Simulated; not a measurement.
# Ga2CoS4: which magnetic order is lowest

A self-consistent run ends on one state, which hangs on the start. Several orders of Ga2CoS4 are therefore started and their energies compared.

Method: PBEsol with U = 2.8 eV on Co d; plane-wave spin-polarised DFT, collinear, default PAW files, self-consistent single point.

### 1. Starting point

The structure is tetragonal, space group I-4 (No. 82). Conventional cell: a = 5.292 Å, b = 5.292 Å, c = 10.514 Å, α = 90.00°, β = 90.00°, γ = 90.00°. Nearest to Ga lie 4 S at 2.32 Å. Nearest to Ga lie 4 S at 2.31 Å. Nearest to Co lie 4 S at 2.27 Å. Nearest to S lie 1 Co at 2.27 Å and 2 Ga at 2.31 to 2.32 Å. Farther neighbours and most contacts between anions are not listed.

### 2. Order 1, typed as ferro +

The density is converged from the given moments; the state reached depends on that start.

All moments start parallel, the simplest order.

input.yaml reads:

```yaml
crystal:
  lattice:
    - [-2.645994, 2.645994, 5.256855]
    - [2.645994, -2.645994, 5.256855]
    - [2.645994, 2.645994, -5.256855]
  atoms:
    - { symbol: Ga, position: [0.5, 0.5, 0.0] }
    - { symbol: Ga, position: [0.25, 0.75, 0.5] }
    - { symbol: Co, position: [0.0, 0.0, 0.0], spin: 3.0 }
    - { symbol: S, position: [0.11366, 0.621337, 0.988529] }
    - { symbol: S, position: [0.874869, 0.88634, 0.507677] }
    - { symbol: S, position: [0.378663, 0.367192, 0.492323] }
    - { symbol: S, position: [0.632808, 0.125131, 0.011471] }
magnetization:
  spin_polarized: true
kpoints:
  mp_grid: { grid: [8, 8, 8] }
hamiltonian:
  xc: pbesol
  hubbard:
    sites: [{ species: Co, l: d, u_eff: 2.8 }]
    projectors: ortho-atomic
scf:
  occupations: { method: fermi_dirac, width: 0.05 }
checkpoint:
  write: ground.run
  compress: false
  write_wavefunctions: false
  write_every: 100000
```

Command:

```console
$ dft run input.yaml --threads 4 --pin off --max-ram 8192MiB --backend cpu --events-out ev --progress --plain --runs-dir out
```

Numbers of over 12 decimals in the logs are rounded to 6 here.

What it wrote:

```text
Engine: dft, aarch64-unknown-linux-gnu
Pseudopotentials: kind: paw
Pseudopotential: Ga, paw, valence charge 13, recommended cutoff 420 eV (normal), Ga.paw
Pseudopotential: Co, paw, valence charge 17, recommended cutoff 420 eV (normal), Co.paw
Pseudopotential: S, paw, valence charge 6, recommended cutoff 420 eV (normal), S.paw
Functional definition: PBEsol
  exchange = pbesol_x
  correlation = pbesol_c
Crystal: 7 atoms, lattice volume = 147.219 Å³
Basis set: ecut = 420 eV, 2897 PW (Γ)
Bands: 42, of which v1, the nominal top of the filled ones, is band 34 counted from 1 (33 counted from 0)
Symmetry: 4 space group operations
Space group: I-4 (ITA 82), of the structure as read, at distance tolerance 5.3e-5 Å
Magnetic group: BNS 82.39 (UNI 699), of the structure as read, at distance tolerance 5.3e-5 Å
k-points: 78 of 512 (time reversal used)
Non-local potential: Ga, projectors of the file, l = 0: 2, l = 1: 2, l = 2: 3, l = 3: 1
Non-local potential: Co, projectors of the file, l = 0: 3, l = 1: 2, l = 2: 3, l = 3: 1
Non-local potential: S, projectors of the file, l = 0: 2, l = 1: 2, l = 2: 2
PAW form: soft (Blöchl's): semilocal exchange-correlation on the pseudo side does not see the compensation charge
PAW frozen core: Ga, regenerated for the run's functional, and the local potential with it (the file was generated under x = pbe(κ = 0.804, μ = 0.219515), c = pbe(β = 0.066725))
PAW frozen core: Co, regenerated for the run's functional, and the local potential with it (the file was generated under x = pbe(κ = 0.804, μ = 0.219515), c = pbe(β = 0.066725))
PAW frozen core: S, regenerated for the run's functional, and the local potential with it (the file was generated under x = pbe(κ = 0.804, μ = 0.219515), c = pbe(β = 0.066725))
PAW one-centre angular grid: Ga, 590 points (default); XC on 64 Gauss nodes
PAW one-centre angular grid: Co, 590 points (default); XC on 64 Gauss nodes
PAW one-centre angular grid: S, 110 points (default); XC on 64 Gauss nodes
Initial density: superposition of atomic densities (chi_scale 0.1, normalization cell, long waves kept (reshape's long-wave potential 0.01 eV rms))
Starting moments: Σ|m| = 3 μB on 1 of 7 sites
Initial wavefunctions: pseudopotential atomic-orbital guess
Functional: x = pbesol(κ = 0.804, μ = 0.123457), c = pbesol(β = 0.046)
SCF iter   1: F=—  HF=-16120.819335 eV  |F-HF|=—  |Δ(HF+E_count)|=         —  Δρ=3.99e-2 (↑1.95e-2 ↓3.99e-2)  dr2=3.25e0  dr2_m=6.99e-1  M=3.000 μB ∫|m|=3.002 μB  β_m=0.30  ethr=3.10e-3  ⟨swp⟩=7.0  Hψ=26247  notcnv=0
preconditioner: auto → Kerker (q_TF=auto, 2.393 Å⁻¹)  [metal: Δε(μ)=0.045 eV  Ē_g=11.939 eV  σ=0.050 eV  W_gap=0.21  n_scr=36 (ndim 8)  ℏωp=23.5 eV  f_vac=0.000  D(μ)=1.65/eV (n_scr^D=10)]
spin=Collinear: Kerker preconditioning applied to the charge; magnetization (m = ρ↑ − ρ↓) channel mixes plain (no charge-response kernel on spin).
SCF iter   2: F=—  HF=-16121.083575 eV  |F-HF|=—  |Δ(HF+E_count)|=   2.64e-1  Δρ=2.29e-2 (↑1.92e-2 ↓2.29e-2)  dr2=1.23e0  dr2_m=2.06e-1  M=3.000 μB ∫|m|=3.009 μB  β_m=0.30  ethr=3.10e-3  ⟨swp⟩=2.1  Hψ=9741  notcnv=0  defer=335
preconditioner: auto → Resta (q_TF=auto, 2.393 Å⁻¹)  ε∞=4.8  [insulator: Δε(μ)=0.415 eV  Ē_g=12.090 eV  σ=0.050 eV  W_gap=0.96  n_scr=36 (ndim 8)  ℏωp=23.5 eV  f_vac=0.000  D(μ)=0.05/eV (n_scr^D=0)  ε∞_Penn≈4.8]
spin=Collinear: Resta preconditioning applied to the charge; magnetization (m = ρ↑ − ρ↓) channel mixes plain (no charge-response kernel on spin).
SCF iter   3: F=—  HF=-16121.267938 eV  |F-HF|=—  |Δ(HF+E_count)|=   1.84e-1  Δρ=1.79e-2 (↑1.08e-2 ↓1.79e-2)  dr2=6.36e-1  dr2_m=1.40e-1  M=3.000 μB ∫|m|=3.008 μB  β_m=0.30  ethr=1.83e-3  ⟨swp⟩=2.0  Hψ=7397  notcnv=0  defer=339
SCF iter   4: F=—  HF=-16121.347323 eV  |F-HF|=—  |Δ(HF+E_count)|=   7.94e-2  Δρ=7.03e-3 (↑7.03e-3 ↓6.48e-3)  dr2=2.82e-2  dr2_m=5.52e-2  M=3.000 μB ∫|m|=3.011 μB  β_m=0.30  ethr=9.50e-4  ⟨swp⟩=2.4  Hψ=10322  notcnv=0  defer=334
SCF iter   5: F=—  HF=-16121.462053 eV  |F-HF|=—  |Δ(HF+E_count)|=   1.15e-1  Δρ=5.05e-3 (↑5.05e-3 ↓4.58e-3)  dr2=1.84e-2  dr2_m=2.70e-2  M=3.000 μB ∫|m|=3.013 μB  β_m=1.00  ethr=4.22e-5  ⟨swp⟩=2.0  Hψ=12536  notcnv=0  defer=329
SCF iter   6: F=—  HF=-16121.536756 eV  |F-HF|=—  |Δ(HF+E_count)|=   7.47e-2  Δρ=1.33e-3 (↑9.27e-4 ↓1.33e-3)  dr2=1.06e-2  dr2_m=2.71e-4  M=3.000 μB ∫|m|=3.019 μB  β_m=1.00  ethr=2.75e-5  ⟨swp⟩=2.0  Hψ=12390  notcnv=0  defer=329
SCF iter   7: F=—  HF=-16121.566416 eV  |F-HF|=—  |Δ(HF+E_count)|=   2.97e-2  Δρ=7.06e-4 (↑3.58e-4 ↓7.06e-4)  dr2=8.72e-4  dr2_m=1.17e-4  M=3.000 μB ∫|m|=3.019 μB  β_m=0.30  ethr=1.58e-5  ⟨swp⟩=2.3  Hψ=9971  notcnv=0  defer=329
SCF iter   8: F=—  HF=-16121.582652 eV  |F-HF|=—  |Δ(HF+E_count)|=   1.62e-2  Δρ=2.79e-4 (↑2.59e-4 ↓2.79e-4)  dr2=2.48e-4  dr2_m=4.81e-5  M=3.000 μB ∫|m|=3.019 μB  β_m=1.00  ethr=1.30e-6  ⟨swp⟩=2.0  Hψ=11798  notcnv=0  defer=329
SCF iter   9: F=—  HF=-16121.591325 eV  |F-HF|=—  |Δ(HF+E_count)|=   8.67e-3  Δρ=1.73e-4 (↑9.12e-5 ↓1.73e-4)  dr2=6.02e-5  dr2_m=5.58e-6  M=3.000 μB ∫|m|=3.019 μB  β_m=1.00  ethr=3.71e-7  ⟨swp⟩=2.0  Hψ=11510  notcnv=0  defer=329
SCF iter  10: F=—  HF=-16121.595945 eV  |F-HF|=—  |Δ(HF+E_count)|=   4.62e-3  Δρ=2.26e-4 (↑1.59e-4 ↓2.26e-4)  dr2=1.79e-4  dr2_m=3.15e-6  M=3.000 μB ∫|m|=3.019 μB  β_m=0.30  ethr=8.98e-8  ⟨swp⟩=2.4  Hψ=11564  notcnv=0  defer=329
Mixer restart at iter 10: flushing history
spin-set hold released at iteration 10 (settled: charge residual and site-moment steps within their bounds): the magnetisation degrees of freedom join the quasi-Newton model from the next iteration; the mixer history was flushed
SCF iter  11: F=—  HF=-16121.598367 eV  |F-HF|=—  |Δ(HF+E_count)|=   2.42e-3  Δρ=2.96e-4 (↑6.68e-5 ↓2.96e-4)  dr2=1.27e-4  dr2_m=2.93e-5  M=3.000 μB ∫|m|=3.019 μB  β_m=0.65  ethr=8.98e-8  ⟨swp⟩=2.0  Hψ=11441  notcnv=0  defer=329
SCF iter  12: F=—  HF=-16121.601568 eV  |F-HF|=—  |Δ(HF+E_count)|=   3.20e-3  Δρ=9.90e-4 (↑7.27e-4 ↓9.90e-4)  dr2=2.68e-3  dr2_m=2.90e-5  M=3.000 μB ∫|m|=3.018 μB  β_m=0.53  ethr=8.98e-8  ⟨swp⟩=3.0  Hψ=13873  notcnv=0  defer=329
SCF iter  13: F=—  HF=-16121.601315 eV  |F-HF|=—  |Δ(HF+E_count)|=   2.53e-4  Δρ=3.23e-4 (↑2.94e-5 ↓3.23e-4)  dr2=2.01e-4  dr2_m=3.22e-5  M=3.000 μB ∫|m|=3.019 μB  β_m=0.65  ethr=8.98e-8  ⟨swp⟩=2.5  Hψ=12698  notcnv=0  defer=330
SCF iter  14: F=—  HF=-16121.601318 eV  |F-HF|=—  |Δ(HF+E_count)|=   3.01e-6  Δρ=6.82e-5 (↑3.28e-5 ↓6.82e-5)  dr2=3.11e-6  dr2_m=1.60e-6  M=3.000 μB ∫|m|=3.018 μB  β_m=0.83  ethr=8.98e-8  ⟨swp⟩=2.0  Hψ=8520  notcnv=0  defer=330
SCF iter  15: F=—  HF=-16121.601340 eV  |F-HF|=—  |Δ(HF+E_count)|=   2.21e-5  Δρ=6.65e-5 (↑2.29e-5 ↓6.65e-5)  dr2=5.68e-6  dr2_m=9.64e-7  M=3.000 μB ∫|m|=3.018 μB  β_m=0.91  ethr=4.65e-9  ⟨swp⟩=2.0  Hψ=11477  notcnv=0  defer=330
SCF iter  16: F=—  HF=-16121.601363 eV  |F-HF|=—  |Δ(HF+E_count)|=   2.31e-5  Δρ=5.65e-5 (↑3.35e-5 ↓5.65e-5)  dr2=7.34e-6  dr2_m=3.41e-7  M=3.000 μB ∫|m|=3.018 μB  β_m=0.76  ethr=4.65e-9  ⟨swp⟩=2.1  Hψ=11468  notcnv=0  defer=330
SCF iter  17: F=—  HF=-16121.601364 eV  |F-HF|=—  |Δ(HF+E_count)|=   8.82e-7  Δρ=4.34e-5 (↑2.30e-5 ↓4.34e-5)  dr2=4.47e-6  dr2_m=1.67e-7  M=3.000 μB ∫|m|=3.018 μB  β_m=0.87  ethr=4.65e-9  ⟨swp⟩=2.0  Hψ=11144  notcnv=0  defer=331
SCF iter  18: F=—  HF=-16121.601365 eV  |F-HF|=—  |Δ(HF+E_count)|=   3.37e-7  Δρ=8.99e-6 (↑3.72e-6 ↓8.99e-6)  dr2=2.23e-7  dr2_m=1.14e-8  M=3.000 μB ∫|m|=3.018 μB  β_m=0.90  ethr=4.65e-9  ⟨swp⟩=2.0  Hψ=11417  notcnv=0  defer=331
SCF iter  19: F=-16121.601365 eV  HF=-16121.601365 eV  |F-HF|=2.59e-8  |Δ(HF+E_count)|=  4.00e-10  Δρ=3.11e-6 (↑2.26e-6 ↓3.11e-6)  dr2=3.76e-8  dr2_m=4.93e-10  M=3.000 μB ∫|m|=3.018 μB  ethr=1.49e-10  ⟨swp⟩=2.0  Hψ=12408  notcnv=0
SCF 1 converged in 19 iterations: F = -16121.601365 eV  dr2 = 3.76e-8
  greatest PAW one-centre occupation: 1.003 electrons in one spin orbital (limit 2), on the Co atom at site 2 (counted from 0), in its partial waves of l = 1
SCF converged after 19 iterations
Magnetization: 3.0000 μB (35.0000 up, 32.0000 down)
Absolute magnetization: 3.0172 μB (∫|ρ↑−ρ↓|, with the PAW one-centre terms)
Spin contamination: 0.0142 ħ² per cell (⟨S²⟩ above its minimum at these occupations)
Per-site moments (μB) at R_I (Å): [(0.012807, 0.957419), (0.00899918, 0.953458), (2.302267, 0.938119), (0.064556, 0.938119), (0.064556, 0.938119), (0.064556, 0.938119), (0.064556, 0.938119)]
Free energy (F): -16121.601365 eV
Harris-Foulkes:  -16121.601365 eV  (|F-HF|=2.59e-8)
Internal energy: -16121.601364 eV  (E = F + TS)
E sigma→0 (E₀):  -16121.601364 eV
Entropy (-TS):   -0.000000 eV (-0.000 meV/atom)
Fermi energy:    6.330350 eV
--- Per-component energies (eV) ---
  E_band       = -634.201576
  E_kinetic    = 1101.979774
  E_local      = -9575.533675  (includes V_loc(G=0)·N_el)
  E_nonlocal   = 1433.392283
  E_hartree    = 4209.214579
  E_xc         = -673.577265
  E_vxc        = -662.823388  (∫ρ·V_xc dr)
  E_hubbard    = 0.861674  (on-site DFT+U / exact-exchange correction)
  E_vhub       = -8.796922  (the Hubbard potential's part of the band-sum identity)
  E_paw        = -7725.721527  (= ΣΔE_a)
  E_vpaw       = -1340.832010  (= ΣTr[D̂ρ^β])
  E_aug_tail   = -0.000168  (compensation charges beyond the density's cutoff)
  E_ewald      = -4894.379213
  E_core_change = 2.162172  (= ΣΔE_core)
  E_smearing   = -0.000000  (= −TS)
  E_closure    = -0.000000  (closes the sum)
  Σ components = -16121.601365   (vs F -16121.601365, Δ=0.00e0)
Occupation matrices written to <dir>
```

It took 50 s on 4 threads of Arm Neoverse V1, shared host; peak memory 1.1 GiB.

Site moment by atom:

```tsv
atom	site moment (μB)
Ga1	0.01
Ga2	0.01
Co3	2.30
S4	0.06
S5	0.06
S6	0.06
S7	0.06
```

The run ends ferromagnetic, with moments up to 2.30 μB.

### 3. Run 2 (antiferro q=(0,0,1/2) +−)

Wavevectors q are in fractions of the reciprocal vectors of the first cell as typed.

Opposed moments come next; the k mesh has the same density, so that energies compare.

To compare like with like, the orbital state of the lowest run so far is carried over.

This order needs a doubled cell of 14 atoms.

input.yaml reads:

```yaml
crystal:
  lattice:
    - [-2.645994, 2.645994, 5.256855]
    - [2.645994, -2.645994, 5.256855]
    - [5.291988, 5.291988, -10.51371]
  atoms:
    - { symbol: Ga, position: [0.5, 0.5, 0.0] }
    - { symbol: Ga, position: [0.5, 0.5, 0.5] }
    - { symbol: Ga, position: [0.25, 0.75, 0.25] }
    - { symbol: Ga, position: [0.25, 0.75, 0.75] }
    - { symbol: Co, position: [0.0, 0.0, 0.0], spin: 3.0 }
    - { symbol: Co, position: [0.0, 0.0, 0.5], spin: -3.0 }
    - { symbol: S, position: [0.11366, 0.621337, 0.4942645] }
    - { symbol: S, position: [0.11366, 0.621337, 0.9942645] }
    - { symbol: S, position: [0.874869, 0.88634, 0.2538385] }
    - { symbol: S, position: [0.874869, 0.88634, 0.7538385] }
    - { symbol: S, position: [0.378663, 0.367192, 0.2461615] }
    - { symbol: S, position: [0.378663, 0.367192, 0.7461615] }
    - { symbol: S, position: [0.632808, 0.125131, 0.0057355] }
    - { symbol: S, position: [0.632808, 0.125131, 0.5057355] }
magnetization:
  spin_polarized: true
kpoints:
  mp_grid: { grid: [8, 8, 4] }
hamiltonian:
  xc: pbesol
  hubbard:
    occupation_matrices:
      a2_more:
        matrix:
          - [0.9863, 0.0, 0.0, 0.0, 0.0]
          - [0.0, 0.9867, 0.0, 0.0, 0.0]
          - [0.0, 0.0, 0.9867, 0.0, 0.0]
          - [0.0, 0.0, 0.0, 0.9895, 0.0035]
          - [0.0, 0.0, 0.0, 0.0035, 0.9864]
      a2_less:
        matrix:
          - [0.9711, 0.0, 0.0, 0.0, 0.0]
          - [0.0, 0.204, 0.0, 0.0, 0.0]
          - [0.0, 0.0, 0.204, 0.0, 0.0]
          - [0.0, 0.0, 0.0, 0.9343, -0.169]
          - [0.0, 0.0, 0.0, -0.169, 0.2654]
    sites:
      - { site: 4, l: d, u_eff: 2.8, starting_ns: [{ spin: up, occupation_matrix: a2_more }, { spin: down, occupation_matrix: a2_less }] }
      - { site: 5, l: d, u_eff: 2.8, starting_ns: [{ spin: up, occupation_matrix: a2_less }, { spin: down, occupation_matrix: a2_more }] }
    projectors: ortho-atomic
scf:
  occupations: { method: fermi_dirac, width: 0.05 }
  lower_state_search: "off"
checkpoint:
  write: ground.run
  compress: false
  write_wavefunctions: false
  write_every: 100000
```

What it wrote:

```text
[...]
Crystal: 14 atoms, lattice volume = 294.438 Å³
Basis set: ecut = 420 eV, 5765 PW (Γ)
Bands: 84, of which v1, the nominal top of the filled ones, is band 67 counted from 1 (66 counted from 0)
Symmetry: 2 space group operations
[...]
k-points: 78 of 256 (time reversal used)
[...]
Starting moments: Σ|m| = 6 μB on 2 of 14 sites
Starting magnetic order: antiferromagnet; a translation exchanges its spin sublattices: spin-degenerate at every k-point
[...]
SCF iter   1: F=—  HF=-32243.414761 eV  |F-HF|=—  |Δ(HF+E_count)|=         —  Δρ=2.97e-2 (↑2.97e-2 ↓2.97e-2)  dr2=5.31e0  dr2_m=1.14e0  M=0.000 μB ∫|m|=5.748 μB  β_m=0.30  ethr=3.10e-3  ⟨swp⟩=6.0  Hψ=24799  notcnv=0  defer=57
[...]
SCF iter   7: F=—  HF=-32243.201172 eV  |F-HF|=—  |Δ(HF+E_count)|=   9.89e-3  Δρ=6.39e-4 (↑6.39e-4 ↓6.39e-4)  dr2=1.55e-3  dr2_m=5.46e-4  M=0.000 μB ∫|m|=5.877 μB  β_m=0.30  ethr=3.95e-6  ⟨swp⟩=2.0  Hψ=10486  notcnv=0  defer=668
[...]
spin-set hold released at iteration 7 (site moments contracting): the magnetisation degrees of freedom join the quasi-Newton model from the next iteration; the mixer history was flushed
SCF iter   8: F=—  HF=-32243.205674 eV  |F-HF|=—  |Δ(HF+E_count)|=   4.50e-3  Δρ=3.74e-4 (↑3.74e-4 ↓3.74e-4)  dr2=6.90e-4  dr2_m=2.45e-4  M=0.000 μB ∫|m|=5.879 μB  β_m=0.62  ethr=1.16e-6  ⟨swp⟩=2.0  Hψ=10846  notcnv=0  defer=668
[...]
SCF iter  17: F=-32243.211127 eV  HF=-32243.211127 eV  |F-HF|=4.78e-8  |Δ(HF+E_count)|=   1.08e-8  Δρ=1.56e-6 (↑1.56e-6 ↓1.56e-6)  dr2=1.55e-8  dr2_m=8.06e-10  M=0.000 μB ∫|m|=5.879 μB  ethr=1.97e-11  ⟨swp⟩=1.0  Hψ=17974  notcnv=0
SCF 1 converged in 17 iterations: F = -32243.211127 eV  dr2 = 1.55e-8
[...]
SCF converged after 17 iterations
an eigenvalue changed by more than its tolerance at an iteration that met the thresholds in force, so the SCF went on 1 time: the last check found none over its tolerance
Magnetization: 0.0000 μB (67.0000 up, 67.0000 down)
Absolute magnetization: 5.8793 μB (∫|ρ↑−ρ↓|, with the PAW one-centre terms)
[...]
Per-site moments (μB) at R_I (Å): [(-0.00238976, 0.957419), (0.00238976, 0.957419), (8.544517647321659e-17, 0.953458), (-6.567636716147708e-17, 0.953458), (2.297858, 0.938119), (-2.297858, 0.938119), (-0.048507, 0.938119), (0.048507, 0.938119), (-0.061088, 0.938119), (0.061088, 0.938119), (0.061088, 0.938119), (-0.061088, 0.938119), (0.048507, 0.938119), (-0.048507, 0.938119)]
Free energy (F): -32243.211127 eV
[...]
Internal energy: -32243.211127 eV  (E = F + TS)
E sigma→0 (E₀):  -32243.211127 eV
Entropy (-TS):   -0.000000 eV (-0.000 meV/atom)
Fermi energy:    6.322880 eV
[...]
--- Specified on-site occupations, and those of the state reported ---
  electrons in the specified blocks: 15.0288 specified, 15.0329 found
  site 5 (l=d) ↑: largest change of an orbital's occupation 0.0034; electrons 2.5788 specified, 2.5818 found; spectral distance 0.0022
  site 4 (l=d) ↓: largest change of an orbital's occupation 0.0034; electrons 2.5788 specified, 2.5818 found; spectral distance 0.0022
[...]
Occupation matrices written to <dir>
```

The job ended after 2.2 min (4 threads; peak memory 2.9 GiB; 8.9 min of CPU time).

Site moment by atom:

```tsv
atom	site moment (μB)
Ga1	0.00
Ga2	0.00
Ga3	0.00
Ga4	0.00
Co5	2.30
Co6	-2.30
S7	-0.05
S8	0.05
S9	-0.06
S10	0.06
S11	0.06
S12	-0.06
S13	0.05
S14	-0.05
```

The run ends antiferromagnetic, with moments up to 2.30 μB, 0.600 meV an atom below the first run in free energy.

### 4. Start 3: antiferro q=(0,1/2,0) +−

The density is converged from the given moments; the state reached depends on that start.

To compare like with like, the orbital state of the lowest run so far is carried over.

The cell is doubled to 14 atoms to hold this order.

This run holds the same structure in another cell (b 6.453 → 12.905 Å, c 12.905 → 6.453 Å).

input.yaml reads:

```yaml
crystal:
  lattice:
    - [-2.645994, 2.645994, 5.256855]
    - [5.291988, -5.291988, 10.51371]
    - [2.645994, 2.645994, -5.256855]
  atoms:
    - { symbol: Ga, position: [0.5, 0.25, 0.0] }
    - { symbol: Ga, position: [0.5, 0.75, 0.0] }
    - { symbol: Ga, position: [0.25, 0.375, 0.5] }
    - { symbol: Ga, position: [0.25, 0.875, 0.5] }
    - { symbol: Co, position: [0.0, 0.0, 0.0], spin: 3.0 }
    - { symbol: Co, position: [0.0, 0.5, 0.0], spin: -3.0 }
    - { symbol: S, position: [0.11366, 0.3106685, 0.988529] }
    - { symbol: S, position: [0.11366, 0.8106685, 0.988529] }
    - { symbol: S, position: [0.874869, 0.44317, 0.507677] }
    - { symbol: S, position: [0.874869, 0.94317, 0.507677] }
    - { symbol: S, position: [0.378663, 0.183596, 0.492323] }
    - { symbol: S, position: [0.378663, 0.683596, 0.492323] }
    - { symbol: S, position: [0.632808, 0.0625655, 0.011471] }
    - { symbol: S, position: [0.632808, 0.5625655, 0.011471] }
magnetization:
  spin_polarized: true
kpoints:
  mp_grid: { grid: [8, 4, 8] }
hamiltonian:
  xc: pbesol
  hubbard:
    occupation_matrices:
      a2_more:
        matrix:
          - [0.9863, 0.0, 0.0, 0.0, 0.0]
          - [0.0, 0.9865, 0.0, 0.0, 0.0]
          - [0.0, 0.0, 0.9865, 0.0, 0.0]
          - [0.0, 0.0, 0.0, 0.9893, 0.0035]
          - [0.0, 0.0, 0.0, 0.0035, 0.9862]
      a2_less:
        matrix:
          - [0.971, 0.0, 0.0, -0.0002, -0.0001]
          - [0.0, 0.2052, 0.0009, 0.0, 0.0]
          - [0.0, 0.0009, 0.2051, 0.0, 0.0]
          - [-0.0002, 0.0, 0.0, 0.9362, -0.1663]
          - [-0.0001, 0.0, 0.0, -0.1663, 0.2644]
    sites:
      - { site: 4, l: d, u_eff: 2.8, starting_ns: [{ spin: up, occupation_matrix: a2_more }, { spin: down, occupation_matrix: a2_less }] }
      - { site: 5, l: d, u_eff: 2.8, starting_ns: [{ spin: up, occupation_matrix: a2_less }, { spin: down, occupation_matrix: a2_more }] }
    projectors: ortho-atomic
scf:
  occupations: { method: fermi_dirac, width: 0.05 }
  lower_state_search: "off"
checkpoint:
  write: ground.run
  compress: false
  write_wavefunctions: false
  write_every: 100000
```

What it wrote:

```text
[...]
Crystal: 14 atoms, lattice volume = 294.438 Å³
Basis set: ecut = 420 eV, 5771 PW (Γ)
Bands: 84, of which v1, the nominal top of the filled ones, is band 67 counted from 1 (66 counted from 0)
Symmetry: 1 space group operations
[...]
k-points: 132 of 256 (time reversal used)
[...]
Starting moments: Σ|m| = 6 μB on 2 of 14 sites
[...]
Free energy (F): -32243.228649 eV
[...]
Internal energy: -32243.228649 eV  (E = F + TS)
E sigma→0 (E₀):  -32243.228649 eV
Entropy (-TS):   -0.000000 eV (-0.000 meV/atom)
Fermi energy:    6.316202 eV
[...]
--- Specified on-site occupations, and those of the state reported ---
  electrons in the specified blocks: 15.0334 specified, 15.0415 found
[...]
Occupation matrices written to <dir>
[key lines of the parts left out:]
SCF converged after 14 iterations
Magnetization: 0.0000 μB (67.0000 up, 67.0000 down)
```

The job ended after 2.8 min (4 threads; peak memory 4.3 GiB; 11 min of CPU time).

Site moment by atom:

```tsv
atom	site moment (μB)
Ga1	0.00
Ga2	0.00
Ga3	0.00
Ga4	0.00
Co5	2.29
Co6	-2.29
S7	-0.05
S8	0.05
S9	-0.05
S10	0.05
S11	0.05
S12	-0.05
S13	0.05
S14	-0.05
```

The run ends antiferromagnetic, with moments up to 2.29 μB, 1.85 meV an atom below the first run in free energy.

[end of part 1 of 2]

[Logs and program files are shortened in this print: banners, set-up blocks, solver, clock and traceback lines can be left out without a mark of their own.]

[Logs are printed without paths, hosts, clocks, repeated set-up lines and the standing remarks that a program may print on its own settings, such as how far it seeks lower states.]

[Hosts, paths, dates, database ids (printed as entryN), source tags and the programs' standing remarks are cut or masked in the printed files.]

[Where a cell is said to come from a database of computed structures, the database is the Materials Project.]
